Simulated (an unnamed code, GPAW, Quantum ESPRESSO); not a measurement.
# The (001) face of ZrSnTe (12-atom slab): surface electronic structure, part 10 of 10

How far below the vacuum do the levels of the (001) face of ZrSnTe (12-atom slab) lie, and where along the normal do they sit?

What experiments report for this system:
- Band energy, binding energy of the turning point of the alpha2 band along Gamma-X, below Fermi level: 80 meV (ARPES; flux-grown single crystal cleaved in situ, Zr and Te terminated (001) surface; surface-derived band, mainly from the top unit cell; compare with a slab calculation, not bulk). “Emergence of topological bands on the surface of ZrSnTe crystal”, 2016, arxiv:1601.07294.

unnamed code, Quantum ESPRESSO 7.5 and GPAW 26.7.0; DFT, LDA, plane-wave PAW, default files, scalar-relativistic (the session's first sound run).

So far, work function, upper face (eV): step 3 (relaxation, LDA) 4.79; step 4 (bands by layer, LDA) 4.80; step 5 (with spin–orbit coupling, LDA spin-orbit) 4.78; step 8 (Quantum ESPRESSO: planar potential) 4.82; step 11 (the same cell in GPAW, LDA, GPAW) 4.81.

### Step 12. GPAW with atomic orbitals (continued)

Level of this step: DFT, LDA, PAW datasets of GPAW, numerical atomic orbitals (LCAO), scalar-relativistic (GPAW).

The planar mean, electrostatic potential oscillates, so the rows of the table below give means over windows of 2 Å about each position, cut where the curve ends. Its maxima inside the range that stand out by 2 % of the span (Å: eV): 8.7: -12.1, 10.2: -0.769, 12.6: -0.752, 14.1: -12.7, 15.7: -0.120, 17.4: -12.7, 18.9: -0.752, 21.3: -0.769, 22.8: -12.1. Its minima: 8.2: -14.8, 9.1: -12.8, 11.4: -23.6, 13.8: -13.3, 14.6: -15.0, 16.8: -15.0, 17.7: -13.3, 20.1: -23.6, 22.4: -12.8, 23.3: -14.8.

From the Fermi level. Planar mean, electrostatic potential against z; means over each step:

| z (Å) | planar mean, electrostatic potential (eV) |
| --- | --- |
| 0 | 4.86 |
| 2 | 4.86 |
| 4 | 4.86 |
| 6 | 4.49 |
| 8 | -8.61 |
| 10 | -6.16 |
| 12 | -10.6 |
| 14 | -11.7 |
| 16 | -6.12 |
| 18 | -8.48 |
| 20 | -12.2 |
| 22 | -7.45 |
| 24 | -4.37 |
| 26 | 4.79 |
| 28 | 4.86 |
| 30 | 4.86 |

The DOS has structure finer than the step of the table below, so its rows give means over 1 eV, whole bins alone (the curve runs from -23.1 to 1.6 eV). Peaks (eV: height): -21.2: 88.5, -2.5: 14.6.

DOS against E, zero at the Fermi level; means over each step:

| E (eV) | DOS (states/eV/cell) |
| --- | --- |
| -22 | 4.57 |
| -21 | 35.4 |
| -20 | 0 |
| -19 | 0 |
| -18 | 0 |
| -17 | 0 |
| -16 | 0 |
| -15 | 0 |
| -14 | 0 |
| -13 | 0.461 |
| -12 | 2.57 |
| -11 | 5.03 |
| -10 | 1.73 |
| -9 | 1.69 |
| -8 | 1.54 |
| -7 | 1.67 |
| -6 | 0.968 |
| -5 | 5.36 |
| -4 | 6.64 |
| -3 | 9.81 |
| -2 | 9.41 |
| -1 | 7.81 |
| 0 | 3.71 |
| 1 | 10.2 |

Levels are drawn here with a half width of 0.2 eV, so heights of A(k,E) don't compare between steps with other widths.

### Step 13. The programs side by side

Each program ran the same cell and functional with its own potentials and basis. Levels are from each run's zero of energy. The LCAO run uses a double-zeta polarised basis, which isn't converged: its levels can miss those of plane waves by tenths of an eV or more, filled ones included.

| quantity | unnamed code | QE | GPAW | GPAW LCAO |
| --- | --- | --- | --- | --- |
| work function, upper face (eV) | 4.80 | 4.82 | 4.81 | 4.86 |
| level at M (eV) | 1.17 | 1.17 | 1.17 | 1.21 |
| level at M (eV) | 1.74 | 1.76 | 1.73 | 1.74 |
| level at M (eV) | 1.77 | 1.78 | 1.76 | 1.78 |
| level at M (eV) | 1.82 | 1.82 | 1.81 | 1.78 |
| level at Γ (eV) | 0.34 | 0.34 | 0.34 | 0.36 |
| level at Γ (eV) | 0.40 | 0.37 | 0.41 | 0.36 |
| level at Γ (eV) | 0.61 | 0.59 | 0.61 | 0.64 |
| level at Γ (eV) | 0.65 | 0.64 | 0.64 | 0.64 |
| level at X (eV) | -0.63 | -0.62 | -0.63 | -0.59 |
| level at X (eV) | -0.52 | -0.53 | -0.52 | -0.55 |
| level at X (eV) | -0.37 | -0.37 | -0.37 | -0.36 |
| level at X (eV) | -0.36 | -0.37 | -0.37 | -0.36 |

### Step 14. GPAW: core holes

This step: DFT, LDA, PAW datasets of GPAW, plane waves, scalar-relativistic (GPAW 26.7.0).

System of this step: ZrSnTe. The cell holds 48 atoms: 16 Te, 16 Zr and 16 Sn. Its edges and angles: a = 8.194 Å, b = 8.194 Å, c = 31.473 Å, α = 90.0°, β = 90.0°, γ = 90.0°. It derives from ZrSnTe. How the cell was made: stoichiometric; both faces alike. Regions: L1, 4 atoms (4 Te); L2, 4 atoms (4 Zr); L3, 8 atoms (8 Sn); mid, 8 atoms (8 Te); rest, 24 atoms (12 Zr, 8 Sn and 4 Te). Vacuum lies along c.

Core holes in GPAW use datasets generated with one core electron removed, a separate route to the same levels.

Input file run.py:

```python
import json
import numpy as np
from ase import Atoms
from ase.parallel import paropen
from gpaw import GPAW, PW, FermiDirac, Mixer, MixerDif, setup_paths

setup_paths.insert(0, '.')
atoms = Atoms(['Te', 'Te', 'Te', 'Te', 'Zr', 'Zr', 'Zr', 'Zr', 'Sn', 'Sn', 'Sn', 'Sn', 'Sn', 'Sn', 'Sn', 'Sn', 'Zr', 'Zr', 'Zr', 'Zr', 'Te', 'Te', 'Te', 'Te', 'Te', 'Te', 'Te', 'Te', 'Zr', 'Zr', 'Zr', 'Zr', 'Sn', 'Sn', 'Sn', 'Sn', 'Sn', 'Sn', 'Sn', 'Sn', 'Zr', 'Zr', 'Zr', 'Zr', 'Te', 'Te', 'Te', 'Te'],
              cell=[[8.194159, 0.0, 0.0], [0.0, 8.194159, 0.0], [0.0, 0.0, 31.473379]],
              scaled_positions=[[0.5, 0.25, 0.742364], [0.5, 0.75, 0.742364], [1.0, 0.25, 0.742364], [1.0, 0.75, 0.742364], [0.25, 0.5, 0.708713], [0.25, 1.0, 0.708713], [0.75, 0.5, 0.708713], [0.75, 1.0, 0.708713], [0.25, 0.25, 0.637697], [0.25, 0.75, 0.637697], [0.75, 0.25, 0.637697], [0.75, 0.75, 0.637697], [0.5, 0.5, 0.637697], [0.5, 1.0, 0.637697], [1.0, 0.5, 0.637697], [1.0, 1.0, 0.637697], [0.5, 0.25, 0.566001], [0.5, 0.75, 0.566001], [1.0, 0.25, 0.566001], [1.0, 0.75, 0.566001], [0.25, 0.5, 0.533334], [0.25, 1.0, 0.533334], [0.75, 0.5, 0.533334], [0.75, 1.0, 0.533334], [0.5, 0.25, 0.466666], [0.5, 0.75, 0.466666], [1.0, 0.25, 0.466666], [1.0, 0.75, 0.466666], [0.25, 0.5, 0.433999], [0.25, 1.0, 0.433999], [0.75, 0.5, 0.433999], [0.75, 1.0, 0.433999], [0.25, 0.25, 0.362303], [0.25, 0.75, 0.362303], [0.75, 0.25, 0.362303], [0.75, 0.75, 0.362303], [0.5, 0.5, 0.362303], [0.5, 1.0, 0.362303], [1.0, 0.5, 0.362303], [1.0, 1.0, 0.362303], [0.5, 0.25, 0.291287], [0.5, 0.75, 0.291287], [1.0, 0.25, 0.291287], [1.0, 0.75, 0.291287], [0.25, 0.5, 0.257636], [0.25, 1.0, 0.257636], [0.75, 0.5, 0.257636], [0.75, 1.0, 0.257636]],
              pbc=(True, True, True))
params = dict(mode=PW(420),
              xc='LDA',
              kpts={'size': (6, 6, 1), 'gamma': True},
              occupations=FermiDirac(0.05),
              nbands=-11,
              maxiter=200,
              txt='gs.txt',
              mixer=Mixer(0.05, 8, 80))
atoms.calc = calc = GPAW(**params)
atoms.get_potential_energy()
ef = calc.get_fermi_level()
nk, ns = len(calc.get_ibz_k_points()), calc.get_number_of_spins()
out = dict(free=atoms.get_potential_energy(force_consistent=True), ef=ef, nel=calc.get_number_of_electrons(), cell=atoms.cell[:], frac=atoms.get_scaled_positions(wrap=False),
           eig=[[calc.get_eigenvalues(k, s) for k in range(nk)] for s in range(ns)], forces=atoms.get_forces(apply_constraint=False))
out['v'] = calc.get_electrostatic_potential().mean(axis=(0, 1))
out['site_potential'] = calc.get_atomic_electrostatic_potentials()
e0 = out['free'] + calc.get_reference_energy()
out['levels'] = {}
for i in [0, 4, 12, 20]:
    hole = atoms.copy()
    hole.calc = GPAW(**{**params, 'charge': -1, 'txt': f'hole{i}.txt', 'setups': {**params.get('setups', {}), i: 'hole' + params.get('setups', {}).get(atoms[i].symbol, '')}})
    out['levels'][i] = hole.get_potential_energy(force_consistent=True) + hole.calc.get_reference_energy() - e0
    with paropen('out.json', 'w') as f:
        json.dump(out, f, default=lambda a: a.tolist())
```

Launch:

```console
> gpaw-setup -f LDA Te > setup.log
> gpaw-setup -f LDA Zr > setup.log
> gpaw-setup -f LDA Sn > setup.log
> gpaw-setup -f LDA --core-hole=3d,1.0 --name=hole Te > setup.log
> gpaw-setup -f LDA --core-hole=3d,1.0 --name=hole Sn > setup.log
> gpaw-setup -f LDA --core-hole=3d,1.0 --name=hole Zr > setup.log
> OMP_NUM_THREADS=1 mpirun -n 4 gpaw python run.py > run.log
```

Numbers of over 12 decimals in the logs are rounded to 6 here.

The log of the run:

```text
__  _  _
 | _ |_)|_||  |
 |__||  | ||/\| - 26.7.0

units:  Angstrom and eV
cores:  4
OpenMP: True

Versions:

Paths:

Git-hashes:

OMP_NUM_THREADS: 1

Environment variables:
  GPAW_CPUPY:          False
  GPAW_DEBUG:          False
  GPAW_MPI_BACKEND:    cgpaw
  GPAW_MPI_OPTIONS:    None
  GPAW_NO_C_EXTENSION: False
  GPAW_NO_GPU_MPI:     False
  GPAW_TRACE:          False
  GPAW_USE_GPUS:       False

Input parameters:
  mode=PW(ecut=420.0),
  kpts=MonkhorstPack(size=(6, 6, 1), gamma=True),
  maxiter=200,
  mixer=Pulay(name='pulay', nmaxold=8, beta=0.05, weight=80, sigma=0.015, g_ss=None),
  nbands=-11,
  occupations=Occupations(name='fermi-dirac', width=0.05, fixmagmom=False),
  xc=XC(name='LDA')

Diagonalizing LCAO Hamiltonian
Converting LCAO to pw mode
      .-------------------.
     /|                   |
    / |                   |
   /  |                   |
  /   |                   |
 *    |                   |
 |    |                   |
 |    |                   |
 |    |                   |
[...]
|   Te        Te         |
[...]
|Te  |  Zr Te     Zr     |
 |    |   Sn        Sn    |
 |    Zr        Zr        |
 | Sn |      Sn           |
 |   ZrSn      ZrSn       |
 Sn   |    Sn             |
[...]
|Zr  |  Te Zr     Te     |
 |   Te        Te         |
 |    Te        Te        |
[...]
|Te  |  Zr Te     Zr     |
 |    |   Sn        Sn    |
 | Sn Zr     Sn Zr        |
[...]
|   ZrSn      ZrSn       |
 Sn   |    Sn             |
 |Zr  |  Te Zr     Te     |
[...]
|    Te        Te        |
[...]
|    |                   |
 |    |                   |
 |    .-------------------.
 |   /                   /
 |  /                   /
 | /                   /
 |/                   /
 *-------------------*

Atoms  # Å, Bohr magnetons
|    | symbol |        x |        y |         z |    initial magnetic moments |
|----|--------|----------|----------|-----------|-----------------------------|
|  0 |     Te | 4.097080 | 2.048540 | 23.364704 | ( 0.0000,  0.0000,  0.0000) |
|  1 |     Te | 4.097080 | 6.145619 | 23.364704 | ( 0.0000,  0.0000,  0.0000) |
|  2 |     Te | 8.194159 | 2.048540 | 23.364704 | ( 0.0000,  0.0000,  0.0000) |
[...]
|  4 |     Zr | 2.048540 | 4.097080 | 22.305593 | ( 0.0000,  0.0000,  0.0000) |
|  5 |     Zr | 2.048540 | 8.194159 | 22.305593 | ( 0.0000,  0.0000,  0.0000) |
|  6 |     Zr | 6.145619 | 4.097080 | 22.305593 | ( 0.0000,  0.0000,  0.0000) |
[...]
|  8 |     Sn | 2.048540 | 2.048540 | 20.070479 | ( 0.0000,  0.0000,  0.0000) |
|  9 |     Sn | 2.048540 | 6.145619 | 20.070479 | ( 0.0000,  0.0000,  0.0000) |
| 10 |     Sn | 6.145619 | 2.048540 | 20.070479 | ( 0.0000,  0.0000,  0.0000) |
[...]
Projectors:      272
Spin-degeneracy: 2
Datatype:        complex128

  Storage: CPU
  Wave functions: 1_770_359_520 bytes (442_589_880 per core)
  Projectors: 490_661_440 bytes (122_665_360 per core)

Parallelization:
  kpt:    2
  domain: 2
  band:   1

Density:
  Valence electrons: 512.0
  Components: 1
  Grid points: [ 40  40 150]
  Charge: 0.0  # |e|

Potential:
  Grid points: [ 40  40 150]

species:
  Te:
    name:    Tellurium
    Z:       52.0
    valence: 6
    core:    46
    charge:  0.0  # [|e|]
    compensation charges:
      type: gauss
      rc: 0.36  # [Å]
      lmax: 2
    cutoffs:
      filter: 2.09  # [Å]
      core: 3.17  # [Å]
    projectors
    | kind |    occ | energy [eV] | rcut [Å] |
    |------|--------|-------------|----------|
    |   5s |  2.000 |     -15.337 |    1.180 |
    |   5p |  4.000 |      -6.113 |    1.196 |
    |    s |        |      11.875 |    1.180 |
    |    p |        |      21.098 |    1.196 |
    |    d |        |       0.000 |    1.238 |

    Using partial waves for Te as LCAO basis

  Zr:
    name:    Zirconium
    Z:       40.0
    valence: 12
    core:    28
    charge:  0.0  # [|e|]
    compensation charges:
      type: gauss
      rc: 0.40  # [Å]
      lmax: 2
    cutoffs:
      filter: 2.39  # [Å]
      core: 1.59  # [Å]
    projectors
    | kind |    occ | energy [eV] | rcut [Å] |
    |------|--------|-------------|----------|
    |   4s |  2.000 |     -54.491 |    1.323 |
    |   5s |  2.000 |      -4.587 |    1.323 |
    |   4p |  6.000 |     -32.510 |    1.334 |
    |   5p |  0.000 |      -1.548 |    1.334 |
    |   4d |  2.000 |      -3.736 |    1.244 |
    |    d |        |      23.475 |    1.244 |

    Using partial waves for Zr as LCAO basis

  Sn:
    name:    Tin
    Z:       50.0
    valence: 14
    core:    36
    charge:  0.0  # [|e|]
    compensation charges:
      type: gauss
      rc: 0.38  # [Å]
      lmax: 2
    cutoffs:
      filter: 2.23  # [Å]
      core: 2.35  # [Å]
    projectors
    | kind |    occ | energy [eV] | rcut [Å] |
    |------|--------|-------------|----------|
    |   5s |  2.000 |     -10.799 |    1.201 |
    |   5p |  2.000 |      -3.869 |    1.270 |
    |   4d | 10.000 |     -25.910 |    1.185 |
    |    s |        |      16.413 |    1.201 |
    |    p |        |      23.342 |    1.270 |
    |    d |        |       1.302 |    1.185 |

    Using partial waves for Sn as LCAO basis

Reference energy: -7204634.330396  # eV

eigensolver:
  PPCG
  Converge bands: occupied
  niter=2

density mixing:
  Pulay-Mixer
  Linear mixing parameters: 0.05
  Old densities: 8
  Fourier metric: weight=80, sigma=0.015

occupation numbers:
  Fermi-Dirac:
    width: 0.0500  # eV

poisson solver:
  ecut: 3360.0  # eV

xc functional:
  name: None

convergence criteria:
- Maximum [total energy] change in last 3 cyles: 0.0005 eV / valence electron
- Maximum integral of absolute [dens]ity change: 0.0001 electrons / valence electron
- Maximum integral of absolute [eigenst]ate change: 4e-08 eV^2 / valence electron
maximum number of iterations: 200

SCF iterations
|iter     |      energy | eigst |  dens |
|---------|-------------|-------|-------|
|iter:   1| -302.197368 | +0.30 |       |
|iter:   2| -301.690287 | -0.83 | -1.32 |
|iter:   3| -300.348890 | -0.20 | -1.36 |
|iter:   4| -300.539146 | -1.08 | -1.58 |
[...]
|iter:   8| -298.764441 | -1.86 | -1.80 |
|iter:   9| -298.975744 | -2.57 | -1.82 |
```

The run was cut off at its time limit.

### Step 15. Summary of results

| Item | Value |
| --- | --- |
| work function | 4.80 eV |

**Reading.** The Fermi level of the (001) face of ZrSnTe (12-atom slab) lies 4.80 eV below the vacuum. Only the strongest levels a point were stored, too few to count surface states. At 21.2 eV the valence spectrum has its highest listed peaks within 10.8 eV at 1.2 eV (Zr 4d) and 2.5 eV (mixed, Zr 4d leading). At 1486.7 eV the valence spectrum has its highest listed peaks within 13 eV at 1.2 eV (mixed, Zr 4d leading), 2.5 eV (Te 5p) and 11.2 eV (Te 5s), and the deeper Sn 4d line at 21.2 eV is higher still (without the spin–orbit splitting that a measurement shows). The shell named is the one with most of the intensity, cross sections included, not always the one with most states there. In the main run, from 1486.7 eV towards hard X-rays the Te 5s share grows by 11 points, as its cross section falls more slowly with photon energy than those of the shells it gains on. With spin-orbit coupling on, the work function moves from 4.80 to 4.78 eV. The plane-wave programs agree on the work function, upper face to 0.02 eV. Over the 12 levels in this table, those of QE differ from the unnamed code's by 0.008 eV on average and 0.030 eV at most, matching each to the nearest level within 0.3 eV. Over the 12 levels in this table, those of GPAW differ from the unnamed code's by 0.003 eV on average and 0.007 eV at most, matching each to the nearest level within 0.3 eV. Over the 12 levels in this table, those of GPAW LCAO differ from the unnamed code's by 0.022 eV on average and 0.043 eV at most, matching each to the nearest level within 0.3 eV. No difference from the measured values is worked out, since they weren't matched one to one with these outputs. Semilocal functionals put filled localised shells such as Sn 4d too near the top of the filled states.

[Logs are printed without paths, hosts, clocks, repeated set-up lines and the standing remarks that a program may print on its own settings, such as how far it seeks lower states.]

[Hosts, paths, dates, database ids (printed as entryN), source tags and the programs' standing remarks are cut or masked in the printed files.]

[Maps of the electrostatic potential energy from the unnamed code leave out the sawtooth potential of an applied field or a dipole correction, so their vacuum need not be flat; work functions include it.]
